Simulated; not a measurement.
# Preparing NbPO5 (P4/nmm) as a host crystal

Aim: the runs on the perfect crystal NbPO5 (P4/nmm) that a defect calculation needs first.

Calculated with an electronic-structure code; plane-wave PAW DFT, PBEsol; relaxation of the defect-free supercell from random displacements, a test of the host's stability.

**1. The starting structure**

The cell holds 126 atoms: 18 Nb, 18 P and 90 O. Its edges and angles: a = 14.419 Å, b = 9.119 Å, c = 12.219 Å, α = 90.0°, β = 90.0°, γ = 108.4°.

**2. Defect free supercell relaxed from displaced atoms**

The input displaces the atoms at random before the relaxation, so that it can leave a symmetric saddle if there is one.

pristine.rattled/input.yaml reads:

```yaml
crystal:
  lattice:
    - [12.8966875607, 6.4483437803, 0.0]
    - [-6.4483437803, 6.4483437803, 0.0]
    - [0.0, 0.0, 12.2191164581]
  atoms:
    - { symbol: Nb, position: [0.1666666667, 0.8333333333, 0.0738046742] }
    - { symbol: Nb, position: [0.5, 0.5, 0.0738046742] }
    - { symbol: Nb, position: [0.8333333333, 0.1666666667, 0.0738046742] }
    - { symbol: Nb, position: [0.1666666667, 0.3333333333, 0.2595286591] }
    - { symbol: Nb, position: [0.5, 0.0, 0.2595286591] }
    - { symbol: Nb, position: [0.8333333333, 0.6666666667, 0.2595286591] }
    - { symbol: P, position: [0.0, 0.0, 0.1666666667] }
    - { symbol: P, position: [0.3333333333, 0.6666666667, 0.1666666667] }
    - { symbol: P, position: [0.6666666667, 0.3333333333, 0.1666666667] }
    - { symbol: P, position: [0.0, 0.5, 0.1666666667] }
    - { symbol: P, position: [0.3333333333, 0.1666666667, 0.1666666667] }
    - { symbol: P, position: [0.6666666667, 0.8333333333, 0.1666666667] }
    - { symbol: O, position: [0.2683054477, 0.5366108955, 0.2387682308] }
    - { symbol: O, position: [0.6016387811, 0.2032775621, 0.2387682308] }
    - { symbol: O, position: [0.9349721144, 0.8699442288, 0.2387682308] }
    - { symbol: O, position: [0.0650278856, 0.1300557712, 0.2387682308] }
    - { symbol: O, position: [0.3983612189, 0.7967224379, 0.2387682308] }
    - { symbol: O, position: [0.7316945523, 0.4633891045, 0.2387682308] }
    - { symbol: O, position: [0.1666666667, 0.3333333333, 0.070966233] }
    - { symbol: O, position: [0.5, 0.0, 0.070966233] }
    - { symbol: O, position: [0.8333333333, 0.6666666667, 0.070966233] }
    - { symbol: O, position: [0.1666666667, 0.8333333333, 0.2623671004] }
    - { symbol: O, position: [0.5, 0.5, 0.2623671004] }
    - { symbol: O, position: [0.8333333333, 0.1666666667, 0.2623671004] }
    - { symbol: O, position: [0.0650278856, 0.4349721144, 0.2387682308] }
    - { symbol: O, position: [0.3983612189, 0.1016387811, 0.2387682308] }
    - { symbol: O, position: [0.7316945523, 0.7683054477, 0.2387682308] }
    - { symbol: O, position: [0.2683054477, 0.2316945523, 0.2387682308] }
    - { symbol: O, position: [0.6016387811, 0.8983612189, 0.2387682308] }
    - { symbol: O, position: [0.9349721144, 0.5650278856, 0.2387682308] }
[... 90 atom lines left out ...]
    - { symbol: O, position: [0.0650278856, 0.6300557712, 0.7612317692] }
    - { symbol: O, position: [0.3983612189, 0.2967224379, 0.7612317692] }
    - { symbol: O, position: [0.7316945523, 0.9633891045, 0.7612317692] }
    - { symbol: O, position: [0.2683054477, 0.7316945523, 0.7612317692] }
    - { symbol: O, position: [0.6016387811, 0.3983612189, 0.7612317692] }
    - { symbol: O, position: [0.9349721144, 0.0650278856, 0.7612317692] }
basis:
  ecutwfc: 420
  xc_grid: 2
hamiltonian:
  xc: pbesol
kpoints:
  mp_grid: { grid: [1, 1, 1] }
scf:
  occupations: { method: fermi_dirac, width: 0.01 }
  max_iter: 80
output:
  forces: true
relax:
  f_tol: 0.01
  max_steps: 120
  random_displacement: { amplitude: 0.08, seed: 57 }
checkpoint:
  write: "../pristine.rattled.run"
  compress: false
  write_wavefunctions: false
  write_every: 100000
```

Launch:

```
$ dft run input.yaml --threads 4 --pin off --max-ram 7536MiB --backend cpu --events-out ev --progress --plain --runs-dir out
```

Numbers of over 12 decimals in the logs are rounded to 6 here.

Log:

```text
[... repeated set-up lines and file paths are left out, and long positions are rounded to six places ...]
Engine: dft, aarch64-unknown-linux-gnu
Pseudopotentials: kind: paw
Pseudopotential: Nb, paw, valence charge 13, recommended cutoff 420 eV (normal), Nb.paw
Pseudopotential: P, paw, valence charge 5, recommended cutoff 420 eV (normal), P.paw
Pseudopotential: O, paw, valence charge 6, recommended cutoff 420 eV (normal), O.paw
Functional definition: PBEsol
  exchange = pbesol_x
  correlation = pbesol_c
Crystal: 126 atoms, lattice volume = 1524.254 Å³
Basis set: ecut = 420 eV, 29799 PW (Γ), exchange–correlation on 200×128×180 points (8 copies of the dense FFT grid, shifted against one another)
Bands: 558, of which v1, the nominal top of the filled ones, is band 432 counted from 1 (431 counted from 0)
Symmetry: 1 space group operations
k-points: 1
Non-local potential: Nb, projectors of the file, l = 0: 3, l = 1: 2, l = 2: 2, l = 3: 1
Non-local potential: P, projectors of the file, l = 0: 2, l = 1: 2, l = 2: 2
Non-local potential: O, projectors of the file, l = 0: 2, l = 1: 2, l = 2: 1
PAW form: soft (Blöchl's): semilocal exchange-correlation on the pseudo side does not see the compensation charge
PAW frozen core: Nb, regenerated for the run's functional, and the local potential with it (the file was generated under x = pbe(κ = 0.804, μ = 0.219515), c = pbe(β = 0.066725))
PAW frozen core: P, regenerated for the run's functional, and the local potential with it (the file was generated under x = pbe(κ = 0.804, μ = 0.219515), c = pbe(β = 0.066725))
PAW frozen core: O, regenerated for the run's functional, and the local potential with it (the file was generated under x = pbe(κ = 0.804, μ = 0.219515), c = pbe(β = 0.066725))
PAW one-centre angular grid: Nb, 590 points (default); XC on 64 Gauss nodes
PAW one-centre angular grid: P, 110 points (default); XC on 64 Gauss nodes
PAW one-centre angular grid: O, 110 points (default); XC on 64 Gauss nodes
Initial density: superposition of atomic densities (neutral atoms: chi_scale 0, normalization atom), corrected by the library's trained network
Initial wavefunctions: pseudopotential atomic-orbital guess
Functional: x = pbesol(κ = 0.804, μ = 0.123457), c = pbesol(β = 0.046)
SCF iter   1: F=—  HF=-144792.274906 eV  |F-HF|=—  |Δ(HF+E_count)|=         —  Δρ=1.47e-2  dr2=2.73e0  ethr=1.77e-3  ⟨swp⟩=6.0  Hψ=2483  notcnv=0  defer=65
preconditioner: auto → Resta (q_TF=auto, 2.482 Å⁻¹)  ε∞=4.7  [insulator: Δε(μ)=2.476 eV  Ē_g=13.352 eV  σ=0.010 eV  W_gap=1.00  n_scr=396 (ndim 8)  ℏωp=25.5 eV  f_vac=0.074  D(μ)=0.00/eV (n_scr^D=0)  ε∞_Penn≈4.7]
SCF iter   2: F=—  HF=-144791.697817 eV  |F-HF|=—  |Δ(HF+E_count)|=   5.77e-1  Δρ=4.75e-3  dr2=3.77e-1  ethr=3.17e-4  ⟨swp⟩=2.0  Hψ=929  notcnv=0  defer=121
SCF iter   3: F=—  HF=-144791.638514 eV  |F-HF|=—  |Δ(HF+E_count)|=   5.93e-2  Δρ=1.80e-3  dr2=4.53e-2  ethr=4.36e-5  ⟨swp⟩=3.0  Hψ=806  notcnv=0  defer=121
SCF iter   4: F=—  HF=-144791.634804 eV  |F-HF|=—  |Δ(HF+E_count)|=   3.71e-3  Δρ=8.83e-4  dr2=1.33e-2  ethr=5.24e-6  ⟨swp⟩=4.0  Hψ=1021  notcnv=0  defer=121
SCF iter   5: F=—  HF=-144791.634112 eV  |F-HF|=—  |Δ(HF+E_count)|=   6.92e-4  Δρ=3.62e-4  dr2=2.05e-3  ethr=1.54e-6  ⟨swp⟩=2.0  Hψ=720  notcnv=0  defer=121
SCF iter   6: F=—  HF=-144791.635990 eV  |F-HF|=—  |Δ(HF+E_count)|=   1.88e-3  Δρ=1.89e-4  dr2=5.90e-4  ethr=2.38e-7  ⟨swp⟩=2.0  Hψ=844  notcnv=0  defer=121
SCF iter   7: F=—  HF=-144791.636053 eV  |F-HF|=—  |Δ(HF+E_count)|=   6.27e-5  Δρ=6.29e-5  dr2=6.42e-5  ethr=6.83e-8  ⟨swp⟩=3.0  Hψ=755  notcnv=0  defer=121
SCF iter   8: F=—  HF=-144791.636082 eV  |F-HF|=—  |Δ(HF+E_count)|=   2.88e-5  Δρ=4.24e-5  dr2=2.89e-5  ethr=7.43e-9  ⟨swp⟩=3.0  Hψ=810  notcnv=0  defer=121
SCF iter   9: F=—  HF=-144791.636090 eV  |F-HF|=—  |Δ(HF+E_count)|=   8.60e-6  Δρ=1.62e-5  dr2=4.11e-6  ethr=3.34e-9  ⟨swp⟩=2.0  Hψ=726  notcnv=0  defer=121
SCF iter  10: F=-144791.636091 eV  HF=-144791.636091 eV  |F-HF|=8.46e-8  |Δ(HF+E_count)|=   1.24e-6  Δρ=7.89e-6  dr2=1.03e-6  ethr=2.89e-10  ⟨swp⟩=5.0  Hψ=1617  notcnv=0
SCF 1 converged in 10 iterations: F = -144791.636091 eV  dr2 = 1.03e-6
  greatest PAW one-centre occupation: 0.998 electrons in one spin orbital (limit 2), on the Nb atom at site 2 (counted from 0), in its partial waves of l = 0
relax step   1: F+E_penalty+E_count = -144791.63609132 eV  Δ(F+E_penalty+E_count) = +0.000e0 eV  max|allowed force component| = 8.927e0 eV/Å  Δτ_max = 0.0000 Å  (10 SCF iters, dr2 threshold 2.50e-6 eV, accepted)
[... the SCF cycles and remarks between the steps are left out from here to the last step ...]
relax step   2: F+E_penalty+E_count = -144800.03668122 eV  Δ(F+E_penalty+E_count) = -8.401e0 eV  max|allowed force component| = 4.290e0 eV/Å  Δτ_max = 0.1568 Å  (8 SCF iters, dr2 threshold 1.00e-4 eV, accepted)
relax step   3: F+E_penalty+E_count = -144803.20887391 eV  Δ(F+E_penalty+E_count) = -3.172e0 eV  max|allowed force component| = 1.504e-1 eV/Å  Δτ_max = 0.1122 Å  (8 SCF iters, dr2 threshold 1.00e-4 eV, accepted)
relax step   4: F+E_penalty+E_count = -144803.27869527 eV  Δ(F+E_penalty+E_count) = -6.982e-2 eV  max|allowed force component| = 1.493e-2 eV/Å  Δτ_max = 0.0582 Å  (8 SCF iters, dr2 threshold 1.41e-6 eV, accepted)
SCF iter   1: F=—  HF=-144803.278809 eV  |F-HF|=—  |Δ(HF+E_count)|=         —  Δρ=7.05e-4  dr2=3.07e-3  ethr=3.92e-6  ⟨swp⟩=4.0  Hψ=1113  notcnv=0  defer=107
SCF iter   2: F=—  HF=-144803.278341 eV  |F-HF|=—  |Δ(HF+E_count)|=   4.68e-4  Δρ=3.84e-4  dr2=9.62e-4  ethr=3.55e-7  ⟨swp⟩=2.0  Hψ=714  notcnv=0  defer=107
SCF iter   3: F=—  HF=-144803.278305 eV  |F-HF|=—  |Δ(HF+E_count)|=   3.59e-5  Δρ=2.10e-4  dr2=6.88e-4  ethr=1.11e-7  ⟨swp⟩=2.0  Hψ=796  notcnv=0  defer=107
SCF iter   4: F=—  HF=-144803.278204 eV  |F-HF|=—  |Δ(HF+E_count)|=   1.01e-4  Δρ=3.80e-5  dr2=1.88e-5  ethr=7.97e-8  ⟨swp⟩=2.0  Hψ=756  notcnv=0  defer=107
SCF iter   5: F=—  HF=-144803.279554 eV  |F-HF|=—  |Δ(HF+E_count)|=   1.35e-3  Δρ=1.84e-5  dr2=3.43e-6  ethr=2.17e-9  ⟨swp⟩=3.0  Hψ=924  notcnv=0  defer=107
SCF iter   6: F=—  HF=-144803.279556 eV  |F-HF|=—  |Δ(HF+E_count)|=   1.39e-6  Δρ=6.74e-6  dr2=7.78e-7  ethr=3.97e-10  ⟨swp⟩=3.0  Hψ=737  notcnv=0  defer=107
SCF iter   7: F=—  HF=-144803.279556 eV  |F-HF|=—  |Δ(HF+E_count)|=   1.71e-7  Δρ=3.92e-6  dr2=2.59e-7  ethr=9.01e-11  ⟨swp⟩=3.0  Hψ=751  notcnv=0  defer=107
SCF iter   8: F=-144803.279556 eV  HF=-144803.279556 eV  |F-HF|=1.22e-8  |Δ(HF+E_count)|=   6.61e-9  Δρ=1.06e-6  dr2=2.04e-8  ethr=1.16e-11  ⟨swp⟩=4.0  Hψ=1409  notcnv=0
SCF 5 converged in 8 iterations: F = -144803.279556 eV  dr2 = 2.04e-8
[...]
atom  15  O      0.00031564     0.00021851    -0.00003521
  atom  16  O     -0.00051249     0.00030555     0.00008115
  atom  17  O      0.00005316    -0.00021114    -0.00042703
  atom  18  O     -0.00080044    -0.00054374     0.00002815
  atom  19  O     -0.00060892    -0.00044745    -0.00017171
  atom  20  O      0.00050155    -0.00014603    -0.00076327
  atom  21  O     -0.00028874    -0.00021213    -0.00010689
  atom  22  O      0.00027788    -0.00030441    -0.00112552
  atom  23  O      0.00010278    -0.00089898    -0.00031060
  atom  24  O     -0.00007414     0.00044028    -0.00003992
  atom  25  O      0.00185385    -0.00000979     0.00142624
  atom  26  O     -0.00046428     0.00052179    -0.00037430
  atom  27  O     -0.00131286     0.00136288    -0.00127706
  atom  28  O      0.00035458     0.00038043    -0.00011425
  atom  29  O     -0.00221286    -0.00016389     0.00066822
  atom  30  O      0.00020385     0.00018176     0.00065753
  atom  31  O      0.00165290     0.00059058    -0.00089706
  atom  32  O     -0.00133956     0.00018088     0.00041271
  atom  33  O     -0.00162294     0.00029915     0.00066500
  atom  34  O     -0.00007074     0.00003012    -0.00028757
  atom  35  O     -0.00009039     0.00003524    -0.00033591
  atom  36  O     -0.00023378     0.00018036     0.00014943
  atom  37  O     -0.00020403    -0.00018861    -0.00043433
  atom  38  O      0.00035318    -0.00001597    -0.00013581
  atom  39  O     -0.00135999     0.00032425    -0.00048967
  atom  40  O      0.00065915     0.00013450     0.00002784
[...]
atom 115  O      0.00171764    -0.00049728    -0.00068059
  atom 116  O     -0.00020121     0.00023010     0.00037666
  atom 117  O     -0.00039755    -0.00003036     0.00000245
  atom 118  O     -0.00042013    -0.00075374     0.00001465
  atom 119  O      0.00015464    -0.00080129    -0.00059960
  atom 120  O     -0.00029056     0.00138271    -0.00067278
  atom 121  O      0.00002256     0.00070565    -0.00091770
  atom 122  O     -0.00034285    -0.00065032     0.00032697
  atom 123  O      0.00056603    -0.00022056    -0.00007863
  atom 124  O      0.00027963     0.00086556    -0.00002576
  atom 125  O      0.00017047    -0.00031765    -0.00033386
  atom 126  O      0.00067912    -0.00037404     0.00021146
  max |Σ_I F_I| component: 8.63e-6 eV/Å
--- Relaxed structure (5 steps of the walk, 5 accepted, 0 SCFs on fresh bases) ---
  F+E_penalty+E_count = -144803.27955580 eV   max|allowed force component| = 2.980e-3 eV/Å
  atoms:
    - { symbol: Nb, position: [0.166358, 0.833029, 0.073991] }
    - { symbol: Nb, position: [0.499674, 0.499678, 0.073999] }
    - { symbol: Nb, position: [0.833015, 0.166305, 0.074009] }
    - { symbol: Nb, position: [0.166344, 0.333005, 0.259866] }
    - { symbol: Nb, position: [0.499682, -0.000321, 0.259862] }
    - { symbol: Nb, position: [0.833014, 0.666303, 0.259868] }
    - { symbol: P, position: [-0.000320, -0.000351, 0.166976] }
    - { symbol: P, position: [0.333019, 0.666365, 0.166920] }
    - { symbol: P, position: [0.666350, 0.332954, 0.166906] }
    - { symbol: P, position: [-0.000313, 0.499665, 0.166877] }
    - { symbol: P, position: [0.333008, 0.166357, 0.166957] }
    - { symbol: P, position: [0.666349, 0.832932, 0.166955] }
    - { symbol: O, position: [0.267479, 0.536833, 0.239011] }
    - { symbol: O, position: [0.600835, 0.203492, 0.239070] }
    - { symbol: O, position: [0.934121, 0.870185, 0.239110] }
    - { symbol: O, position: [0.065247, 0.129150, 0.239077] }
    - { symbol: O, position: [0.398534, 0.795862, 0.239063] }
    - { symbol: O, position: [0.731938, 0.462446, 0.238992] }
    - { symbol: O, position: [0.166383, 0.333027, 0.071047] }
    - { symbol: O, position: [0.499652, -0.000264, 0.071054] }
    - { symbol: O, position: [0.833023, 0.666480, 0.071068] }
    - { symbol: O, position: [0.166342, 0.833089, 0.262817] }
    - { symbol: O, position: [0.499705, 0.499788, 0.262819] }
    - { symbol: O, position: [0.832983, 0.166457, 0.262813] }
    - { symbol: O, position: [0.064146, 0.433569, 0.239013] }
    - { symbol: O, position: [0.397504, 0.100295, 0.239066] }
    - { symbol: O, position: [0.730764, 0.766790, 0.239133] }
    - { symbol: O, position: [0.268528, 0.232407, 0.239098] }
    - { symbol: O, position: [0.601847, 0.899032, 0.239022] }
    - { symbol: O, position: [0.935216, 0.565773, 0.238987] }
    - { symbol: O, position: [0.064130, 0.933542, 0.094837] }
    - { symbol: O, position: [0.397524, 0.600339, 0.094795] }
    - { symbol: O, position: [0.730786, 0.266832, 0.094746] }
    - { symbol: O, position: [0.267473, 0.036866, 0.094826] }
    - { symbol: O, position: [0.600841, 0.703472, 0.094782] }
    - { symbol: O, position: [0.934139, 0.370172, 0.094758] }
    - { symbol: O, position: [0.065252, 0.629171, 0.094781] }
    - { symbol: O, position: [0.398522, 0.295883, 0.094835] }
    - { symbol: O, position: [0.731950, 0.962426, 0.094879] }
    - { symbol: O, position: [0.268542, 0.732449, 0.094795] }
    - { symbol: O, position: [0.601840, 0.399033, 0.094832] }
    - { symbol: O, position: [0.935222, 0.065771, 0.094858] }
    - { symbol: Nb, position: [0.166335, 0.833117, 0.407335] }
    - { symbol: Nb, position: [0.499689, 0.499792, 0.407340] }
    - { symbol: Nb, position: [0.832996, 0.166471, 0.407334] }
    - { symbol: Nb, position: [0.166336, 0.333114, 0.593183] }
    - { symbol: Nb, position: [0.499664, -0.000237, 0.593200] }
    - { symbol: Nb, position: [0.833010, 0.666441, 0.593204] }
    - { symbol: P, position: [-0.000332, -0.000175, 0.500241] }
    - { symbol: P, position: [0.333003, 0.666416, 0.500241] }
    - { symbol: P, position: [0.666335, 0.333135, 0.500315] }
    - { symbol: P, position: [-0.000336, 0.499800, 0.500260] }
    - { symbol: P, position: [0.333010, 0.166431, 0.500263] }
    - { symbol: P, position: [0.666344, 0.833141, 0.500278] }
    - { symbol: O, position: [0.267471, 0.536933, 0.572380] }
    - { symbol: O, position: [0.600757, 0.203646, 0.572409] }
    - { symbol: O, position: [0.934108, 0.870285, 0.572315] }
    - { symbol: O, position: [0.065175, 0.129309, 0.572397] }
    - { symbol: O, position: [0.398569, 0.795910, 0.572349] }
    - { symbol: O, position: [0.731869, 0.462598, 0.572468] }
    - { symbol: O, position: [0.166346, 0.333092, 0.404388] }
    - { symbol: O, position: [0.499697, -0.000280, 0.404382] }
    - { symbol: O, position: [0.833011, 0.666232, 0.404391] }
    - { symbol: O, position: [0.166329, 0.833059, 0.596133] }
[...]
- { symbol: Nb, position: [0.166338, 0.833078, 0.740657] }
    - { symbol: Nb, position: [0.499686, 0.499756, 0.740665] }
    - { symbol: Nb, position: [0.833015, 0.166427, 0.740675] }
    - { symbol: Nb, position: [0.166357, 0.333087, 0.926526] }
    - { symbol: Nb, position: [0.499663, -0.000249, 0.926530] }
    - { symbol: Nb, position: [0.833018, 0.666457, 0.926549] }
    - { symbol: P, position: [-0.000317, -0.000228, 0.833584] }
    - { symbol: P, position: [0.333007, 0.666397, 0.833577] }
    - { symbol: P, position: [0.666347, 0.333129, 0.833636] }
    - { symbol: P, position: [-0.000316, 0.499763, 0.833644] }
    - { symbol: P, position: [0.333015, 0.166391, 0.833564] }
    - { symbol: P, position: [0.666342, 0.833129, 0.833601] }
[...]
- { symbol: O, position: [0.064218, 0.933807, 0.761463] }
    - { symbol: O, position: [0.397509, 0.600374, 0.761448] }
    - { symbol: O, position: [0.730887, 0.267131, 0.761543] }
    - { symbol: O, position: [0.267537, 0.036849, 0.761430] }
    - { symbol: O, position: [0.600818, 0.703583, 0.761506] }
    - { symbol: O, position: [0.934194, 0.370185, 0.761541] }
    - { symbol: O, position: [0.065159, 0.629308, 0.761508] }
    - { symbol: O, position: [0.398543, 0.295926, 0.761460] }
    - { symbol: O, position: [0.731820, 0.962654, 0.761452] }
    - { symbol: O, position: [0.268467, 0.732366, 0.761466] }
    - { symbol: O, position: [0.601860, 0.399156, 0.761484] }
    - { symbol: O, position: [0.935150, 0.065728, 0.761450] }
[key lines of the parts left out:]
SCF converged after 8 iterations
Free energy (F): -144803.279556 eV
Fermi energy:    7.273276 eV
```

The job ended after 4.4 min (4 threads of Arm Neoverse N1, shared host; peak memory 2.4 GiB).

Relaxation path:

```
step  energy less that of the first step (eV)  largest force component (eV/Å)
   1                                   0.0000                          8.9268
   2                                  -8.4006                          4.2897
   3                                 -11.5728                          0.1504
   4                                 -11.6426                          0.0149
   5                                 -11.6435                          0.0030
```

The atoms that moved most (Å, from the sites as typed, ahead of the random displacement, the mean shift of all atoms taken out):

```
atom      dx      dy      dz  length
 O27   0.000  -0.012   0.001   0.012
 O39   0.012  -0.001   0.001   0.012
 O18   0.012  -0.001  -0.001   0.012
 O33   0.000  -0.012  -0.001   0.012
 O71   0.000   0.011   0.001   0.011
 O83   0.000   0.011   0.000   0.011
 O77  -0.011   0.001   0.000   0.011
 O56  -0.011   0.000   0.001   0.011
```

The relaxation ends 92 meV an atom lower than the displaced start, with a largest force component of 0.0030 eV/Å.

**3. Results**

| Quantity | Value |
| --- | --- |
| symmetric supercell less the displaced and relaxed one | 0.000 eV |

In words: The energy fell by 11.643 eV from the randomly displaced start; against the sites as typed, O27 ends farthest off, by 0.01 Å, once the mean shift is taken out. The displaced cell ends within 0.01 eV of the symmetric one, so no lower structure shows in this supercell. All at zero temperature.

[Logs are printed without paths, hosts, clocks, repeated set-up lines and the standing remarks that a program may print on its own settings, such as how far it seeks lower states.]

[Hosts, paths, dates, database ids (printed as entryN), source tags and the programs' standing remarks are cut or masked in the printed files.]

[Runs of the host that timed out are not shown.]

[For some hosts the program warned that the k-mesh of the response run may be too coarse for force constants and the static dielectric constant; such warnings are not always shown.]
